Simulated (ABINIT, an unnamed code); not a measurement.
# A GW run on Ba2H6Ru (Fm-3m) in ABINIT, with inputs changed

Aim: change inputs of a GW run on Ba2H6Ru (Fm-3m) and see what moves.

Main program and level: ABINIT 10.8.3; LDA and many-body steps on it, plane waves.

### 1. Starting point

Symmetry: Fm-3m, No. 225, cubic system. The conventional cell has a = 8.067 Å, b = 8.067 Å, c = 8.067 Å, α = 90.00°, β = 90.00°, γ = 90.00°. Nearest to Ba lie 12 H at 2.87 Å. H has 1 Ru at 1.73 Å and 4 H at 2.44 Å and 4 Ba at 2.87 Å nearest. Nearest to Ru lie 6 H at 1.73 Å. Farther neighbours are not listed.

The cell and positions are those that the Materials Project relaxed with its own functionals (PBE, PBE+U or r2SCAN), kept fixed. Spin-orbit coupling is left out unless a step names it.

### 2. Screening, 2×2×2 mesh, 107 bands, screening to 114.3 eV

This step: ABINIT 10.8.3; RPA screening on LDA, plane waves, norm-conserving pseudopotentials.

The RPA dielectric matrix is built and inverted for each q.

run.abi reads:

```
acell 3*1.0 Angstrom
rprim 
  -0.000000000000 4.033653720000 4.033653720000
  4.033653720000 0.000000000000 4.033653720000
  4.033653720000 4.033653720000 0.000000000000
ntypat 3
znucl 56 1 44
natom 9
typat 1 1 2 2 2 2 2 2 3
xred 
  0.750000000000 0.750000000000 0.750000000000
  0.250000000000 0.250000000000 0.250000000000
  0.785767060000 0.785767060000 0.214232940000
  0.214232940000 0.785767060000 0.214232940000
  0.785767060000 0.214232940000 0.214232940000
  0.214232940000 0.214232940000 0.785767060000
  0.785767060000 0.214232940000 0.785767060000
  0.214232940000 0.785767060000 0.785767060000
  0.000000000000 0.000000000000 0.000000000000
pp_dirpath "pseudos"
pseudos "Ba.upf, H.upf, Ru.upf"
ecut 40
ngkpt 2 2 2
nshiftk 1
shiftk 0 0 0
kptopt 1
chksymbreak 0
istwfk *1
occopt 1
irdwfk 1
optdriver 3
nband 107
ecuteps 4.2
inclvkb 2
awtr 1
symchi 1
indata_prefix "in"
outdata_prefix "out"
tmpdata_prefix "tmp"
```

Launch:

```console
$ OMP_NUM_THREADS=1 mpirun -n 4 abinit run.abi > log
```

The program printed:

```text
.Version 10.8.3 of ABINIT. v10.8.2 released Aug 2026.

 Symmetries : space group Fm -3 m (#225); Bravais cF (face-center cubic)
[... echo of the input left out ...]
== DATASET  1 ==================================================================
-   mpi_nproc: 4, omp_nthreads: 1 (-1 if OMP is not activated)

--- !DatasetInfo
iteration_state: {dtset: 1, }
dimensions: {natom: 9, nkpt: 3, mband: 107, nsppol: 1, nspinor: 1, nspden: 1, mpw: 10777, }
cutoff_energies: {ecut:  40.0, pawecutdg:  -1.0, }
electrons: {nelect:   4.20000000E+01, charge:   0.00000000E+00, occopt:   1.00000000E+00, tsmear:   1.00000000E-02, }

 SCREENING: Calculation of the susceptibility and dielectric matrices

 Based on a program developped by R.W. Godby, V. Olevano, G. Onida, and L. Reining.
 Incorporated in ABINIT by V. Olevano, G.-M. Rignanese, and M. Torrent.
.Using double precision arithmetic ; gwpc =  8

[... cell and pseudopotentials left out ...]
--------------------------------------------------------------------------------

 ==== K-mesh for the wavefunctions ====
 Number of points in the irreducible wedge :     3
[... list of points left out ...]
 Together with 48 symmetry operations and time-reversal symmetry
 yields     8 points in the full Brillouin Zone.

 ==== Q-mesh for the screening function ====
 Number of points in the irreducible wedge :     3
[... list of points left out ...]
 Together with 48 symmetry operations and time-reversal symmetry
 yields     8 points in the full Brillouin Zone.

 setmesh: FFT mesh size selected  =    45x   45x   45
          total number of points  =        91125

 vcoul_init : cutoff-mode = AUXILIARY_FUNCTION
 q-points for optical limit:   1
     1)      0.000010    0.000020    0.000030

- screening: taking advantage of time-reversal symmetry
- Maximum band index for partially occupied states nbvw = 21
- Remaining bands to be divided among processors   nbcw = 86
- Number of bands treated by each node ~21

 Number of electrons calculated from density =   42.0000; Expected =   42.0000
 average of density, n =  0.047416
 r_s =    1.7139
 omega_plasma =   21.0048 [eV]

 calculating chi0 at frequencies [eV] :
  1    0.000000E+00    0.000000E+00
  2    0.000000E+00    2.100482E+01

--------------------------------------------------------------------------------
  q-point number  1        q = ( 0.000000, 0.000000, 0.000000) [r.l.u.]
--------------------------------------------------------------------------------
[... chi0 elements left out ...]
 For q-point:  0.000010 0.000020 0.000030
  dielectric constant =   4.6590
  dielectric constant without local fields =   5.7115

  Average fulfillment of the sum rule on Im[epsilon] for q-point    1 :     65.27  [%]
[... wings left out ...]
  q-point number  2        q = ( 0.500000, 0.000000, 0.000000) [r.l.u.]
--------------------------------------------------------------------------------
[... chi0 elements left out ...]
  Average fulfillment of the sum rule on Im[epsilon] for q-point    2 :     72.96  [%]

 [... 1 further q-points ...]
```

Wall time 19 s (4 MPI ranks of Intel Xeon 6975P-C (Granite Rapids), shared host); peak memory 1.6 GiB.

This step gave:

```
ε∞ with local fields, on this mesh, along the program's q direction : 4.659
the same without local fields                                       : 5.712
plasma frequency                                                    : 21.00 eV
plane waves in the screening matrix                                 : 339
```

Local fields lower ε∞ by 18 %. On a Γ-centred mesh this coarse the value itself is usually too large, while a short band sum pulls it down.

### 3. Base

The self-energy is evaluated for the states that the input lists, and the levels follow from it, in one-shot runs by the linearised quasiparticle equation.

This step: G0W0 on LDA, plane waves, norm-conserving pseudopotentials.

Edit run.abi of step 2 so:

```diff
@@ -30,8 +30,17 @@
 irdwfk 1
-optdriver 3
+optdriver 4
 nband 107
+gwcalctyp 0
+ecutsigx 40
+symsigma 1
+nkptgw 2
+kptgw 
+  0.0000000000 0.0000000000 0.0000000000
+  0.5000000000 0.5000000000 0.0000000000
+bdgw 
+  19 23
+  20 23
 ecuteps 4.2
-inclvkb 2
-awtr 1
-symchi 1
+irdscr 1
+ppmodel 1
 indata_prefix "in"
```

The program printed:

```text
.Version 10.8.3 of ABINIT. v10.8.2 released Aug 2026.

 Symmetries : space group Fm -3 m (#225); Bravais cF (face-center cubic)
[... echo of the input left out ...]
== DATASET  1 ==================================================================
-   mpi_nproc: 4, omp_nthreads: 1 (-1 if OMP is not activated)

--- !DatasetInfo
iteration_state: {dtset: 1, }
dimensions: {natom: 9, nkpt: 3, mband: 107, nsppol: 1, nspinor: 1, nspden: 1, mpw: 10777, }
cutoff_energies: {ecut:  40.0, pawecutdg:  -1.0, }
electrons: {nelect:   4.20000000E+01, charge:   0.00000000E+00, occopt:   1.00000000E+00, tsmear:   1.00000000E-02, }

 SIGMA: Calculation of the GW corrections

 Based on a program developped by R.W. Godby, V. Olevano, G. Onida, and L. Reining.
 Incorporated in ABINIT by V. Olevano, G.-M. Rignanese, and M. Torrent.
.Using double precision arithmetic ; gwpc =  8

[... cell and pseudopotentials left out ...]
--------------------------------------------------------------------------------

 ==== K-mesh for the wavefunctions ====
 Number of points in the irreducible wedge :     3
[... list of points left out ...]
 Together with 48 symmetry operations and time-reversal symmetry
 yields     8 points in the full Brillouin Zone.

 ==== Q-mesh for screening function ====
 Number of points in the irreducible wedge :     3
[... list of points left out ...]
 Together with 48 symmetry operations and time-reversal symmetry
 yields     8 points in the full Brillouin Zone.

 vcoul_init : cutoff-mode = AUXILIARY_FUNCTION
 q-points for optical limit:   1
     1)      0.000010    0.000020    0.000030
 setmesh: FFT mesh size selected  =    64x   64x   64
          total number of points  =       262144

 Number of electrons calculated from density =   42.0000; Expected =   42.0000
 average of density, n =  0.047416
 r_s =    1.7139
 omega_plasma =   21.0048 [eV]

 === KS Band Gaps ===
  >>>> For spin  1
   Minimum direct gap =   1.9080 [eV], located at k-point      :   0.5000  0.5000  0.0000
   Fundamental gap    =   1.6761 [eV], Top of valence bands at :   0.0000  0.0000  0.0000
                                       Bottom of conduction at :   0.5000  0.5000  0.0000
 SIGMA fundamental parameters:
 PLASMON POLE MODEL  1
 number of plane-waves for SigmaX                10777
 number of plane-waves for SigmaC and W            339
 number of plane-waves for wavefunctions         10777
 number of bands                                   107
 number of independent spin polarizations            1
 number of spinorial components                      1
 number of k-points in IBZ                           3
 number of q-points in IBZ                           3
 number of symmetry operations                      48
 number of k-points in BZ                            8
 number of q-points in BZ                            8
 number of frequencies for dSigma/dE                 9
 frequency step for dSigma/dE [eV]                0.25
 number of omega for Sigma on real axis              0
 max omega for Sigma on real axis  [eV]           0.00
 zcut for avoiding poles [eV]                     0.10

 EPSILON^-1 parameters (SCR file):
 dimension of the eps^-1 matrix on file            339
 dimension of the eps^-1 matrix used               339
 number of plane-waves for wavefunctions         10777
 number of bands                                   107
 number of q-points in IBZ                           3
 number of frequencies                               2
 number of real frequencies                          1
 number of imag frequencies                          1

 matrix elements of self-energy operator (all in [eV])

 Perturbative Calculation

--- !SelfEnergy_ee
iteration_state: {dtset: 1, }
kpoint     : [   0.000,    0.000,    0.000, ]
spin       : 1
KS_gap     :    2.653
QP_gap     :    3.714
Delta_QP_KS:    1.061
data: !SigmaeeData |
     Band     E0 <VxcDFT>   SigX SigC(E0)      Z dSigC/dE  Sig(E)    E-E0       E
       19   4.457 -18.832 -22.132   3.907   0.769  -0.301 -18.365   0.467   4.923
       20   4.457 -18.832 -22.132   3.907   0.769  -0.301 -18.365   0.467   4.923
       21   4.457 -18.832 -22.132   3.907   0.769  -0.301 -18.365   0.467   4.923
       22   7.109 -13.033  -7.764  -3.397   0.816  -0.226 -11.505   1.528   8.637
       23   7.109 -13.033  -7.764  -3.397   0.816  -0.226 -11.505   1.528   8.637

--- !SelfEnergy_ee
iteration_state: {dtset: 1, }
kpoint     : [   0.500,    0.500,    0.000, ]
spin       : 1
KS_gap     :    1.908
QP_gap     :    2.805
Delta_QP_KS:    0.897
data: !SigmaeeData |
     Band     E0 <VxcDFT>   SigX SigC(E0)      Z dSigC/dE  Sig(E)    E-E0       E
       20   4.225 -18.135 -21.382   3.800   0.770  -0.299 -17.709   0.425   4.650
       21   4.225 -18.135 -21.382   3.800   0.770  -0.299 -17.709   0.425   4.650
       22   6.133 -12.695  -8.180  -2.901   0.819  -0.221 -11.372   1.323   7.455
       23   6.782  -9.396  -4.515  -3.443   0.835  -0.198  -8.195   1.201   7.983

== END DATASET(S) ==============================================================
================================================================================

 -outvars: echo values of variables after computation  --------
           etotal      0.0000000000E+00
            nband         107
             nkpt           3
          spgroup         225
 [... the other variables as echoed above ...]

 Calculation completed.
```

Wall time 7.4 s (4 MPI ranks); peak memory 1.3 GiB.

Numbers from this step:

```yaml
g0w0_gap_on_the_points_computed: 2.532 eV
starting_gap_on_the_mesh: 1.676 eV
k_of_the_valence_top: 0, 0, 0
k_of_the_conduction_bottom: 0.5, 0.5, 0
z_at_the_valence_top: 0.769
z_at_the_conduction_bottom: 0.819
least_direct_g0w0_gap_on_the_computed_points: 2.805 eV
```

The gap on the mesh goes from 1.68 eV to 2.53 eV, a correction of +0.86 eV.

### 4. Fewer bands in the self-energy

Edit run.abi of step 3 so:

```diff
@@ -31,3 +31,3 @@
 optdriver 4
-nband 107
+nband 27
 gwcalctyp 0
```

The program printed:

```text
.Version 10.8.3 of ABINIT. v10.8.2 released Aug 2026.

 Symmetries : space group Fm -3 m (#225); Bravais cF (face-center cubic)
[... echo of the input left out ...]
== DATASET  1 ==================================================================
-   mpi_nproc: 4, omp_nthreads: 1 (-1 if OMP is not activated)

--- !DatasetInfo
iteration_state: {dtset: 1, }
dimensions: {natom: 9, nkpt: 3, mband: 27, nsppol: 1, nspinor: 1, nspden: 1, mpw: 10777, }
cutoff_energies: {ecut:  40.0, pawecutdg:  -1.0, }
electrons: {nelect:   4.20000000E+01, charge:   0.00000000E+00, occopt:   1.00000000E+00, tsmear:   1.00000000E-02, }

 SIGMA: Calculation of the GW corrections

 Based on a program developped by R.W. Godby, V. Olevano, G. Onida, and L. Reining.
 Incorporated in ABINIT by V. Olevano, G.-M. Rignanese, and M. Torrent.
.Using double precision arithmetic ; gwpc =  8

[... cell and pseudopotentials left out ...]
--------------------------------------------------------------------------------

 ==== K-mesh for the wavefunctions ====
 Number of points in the irreducible wedge :     3
[... list of points left out ...]
 Together with 48 symmetry operations and time-reversal symmetry
 yields     8 points in the full Brillouin Zone.

 ==== Q-mesh for screening function ====
 Number of points in the irreducible wedge :     3
[... list of points left out ...]
 Together with 48 symmetry operations and time-reversal symmetry
 yields     8 points in the full Brillouin Zone.

 vcoul_init : cutoff-mode = AUXILIARY_FUNCTION
 q-points for optical limit:   1
     1)      0.000010    0.000020    0.000030
 setmesh: FFT mesh size selected  =    64x   64x   64
          total number of points  =       262144

 Number of electrons calculated from density =   42.0000; Expected =   42.0000
[...]
number of omega for Sigma on real axis              0
 max omega for Sigma on real axis  [eV]           0.00
 zcut for avoiding poles [eV]                     0.10

 EPSILON^-1 parameters (SCR file):
 dimension of the eps^-1 matrix on file            339
 dimension of the eps^-1 matrix used               339
 number of plane-waves for wavefunctions         10777
 number of bands                                   107
 number of q-points in IBZ                           3
 number of frequencies                               2
 number of real frequencies                          1
 number of imag frequencies                          1

 matrix elements of self-energy operator (all in [eV])

 Perturbative Calculation

--- !SelfEnergy_ee
iteration_state: {dtset: 1, }
kpoint     : [   0.000,    0.000,    0.000, ]
spin       : 1
KS_gap     :    2.653
QP_gap     :    4.221
Delta_QP_KS:    1.569
data: !SigmaeeData |
     Band     E0 <VxcDFT>   SigX SigC(E0)      Z dSigC/dE  Sig(E)    E-E0       E
       19   4.457 -18.832 -22.132   5.194   0.789  -0.267 -17.338   1.494   5.951
       20   4.457 -18.832 -22.132   5.194   0.789  -0.267 -17.338   1.494   5.951
       21   4.457 -18.832 -22.132   5.194   0.789  -0.267 -17.338   1.494   5.951
[...]
--- !SelfEnergy_ee
iteration_state: {dtset: 1, }
kpoint     : [   0.500,    0.500,    0.000, ]
spin       : 1
KS_gap     :    1.908
QP_gap     :    2.991
Delta_QP_KS:    1.083
data: !SigmaeeData |
     Band     E0 <VxcDFT>   SigX SigC(E0)      Z dSigC/dE  Sig(E)    E-E0       E
[...]
22   6.133 -12.695  -8.180  -1.517   0.849  -0.178 -10.149   2.546   8.679
       23   6.782  -9.396  -4.515  -1.502   0.882  -0.133  -6.414   2.982   9.764

== END DATASET(S) ==============================================================
================================================================================

 -outvars: echo values of variables after computation  --------
           etotal      0.0000000000E+00
            nband          27
             nkpt           3
          spgroup         225
 [... the other variables as echoed above ...]

 Calculation completed.
```

Run time: 4.7 s. Hardware: 4 MPI ranks; peak memory 1.3 GiB.

This step gave:

- G0W0 gap on the points computed: 2.728 eV
- starting gap on the mesh: 1.676 eV
- k of the valence top: 0, 0, 0
- k of the conduction bottom: 0.5, 0.5, 0
- Z at the valence top: 0.789
- Z at the conduction bottom: 0.849
- least direct G0W0 gap on the computed points: 2.991 eV

(Continued in part 2 of 2.)

[Paths, hosts, dates, memory and timing lines, banners, echoed tables and standing remarks are left out of the program output.]

[Logs are printed without paths, hosts, clocks, repeated set-up lines and the standing remarks that a program may print on its own settings, such as how far it seeks lower states.]

[Runs of the session that timed out or met a known fault of the program may be left out.]

[Hosts, paths, dates, database ids (printed as entryN), source tags and the programs' standing remarks are cut or masked in the printed files.]

[G0W0 gaps are taken among the corrected bands and points alone; a level outside them can change the order at an edge.]

[Where the unnamed code stands beside ABINIT at settings called matched, ABINIT's density can come from a denser mesh and the files from another edition; pairs whose starting gaps differed by over 0.03 eV were left out, so agreement reads better than it is.]
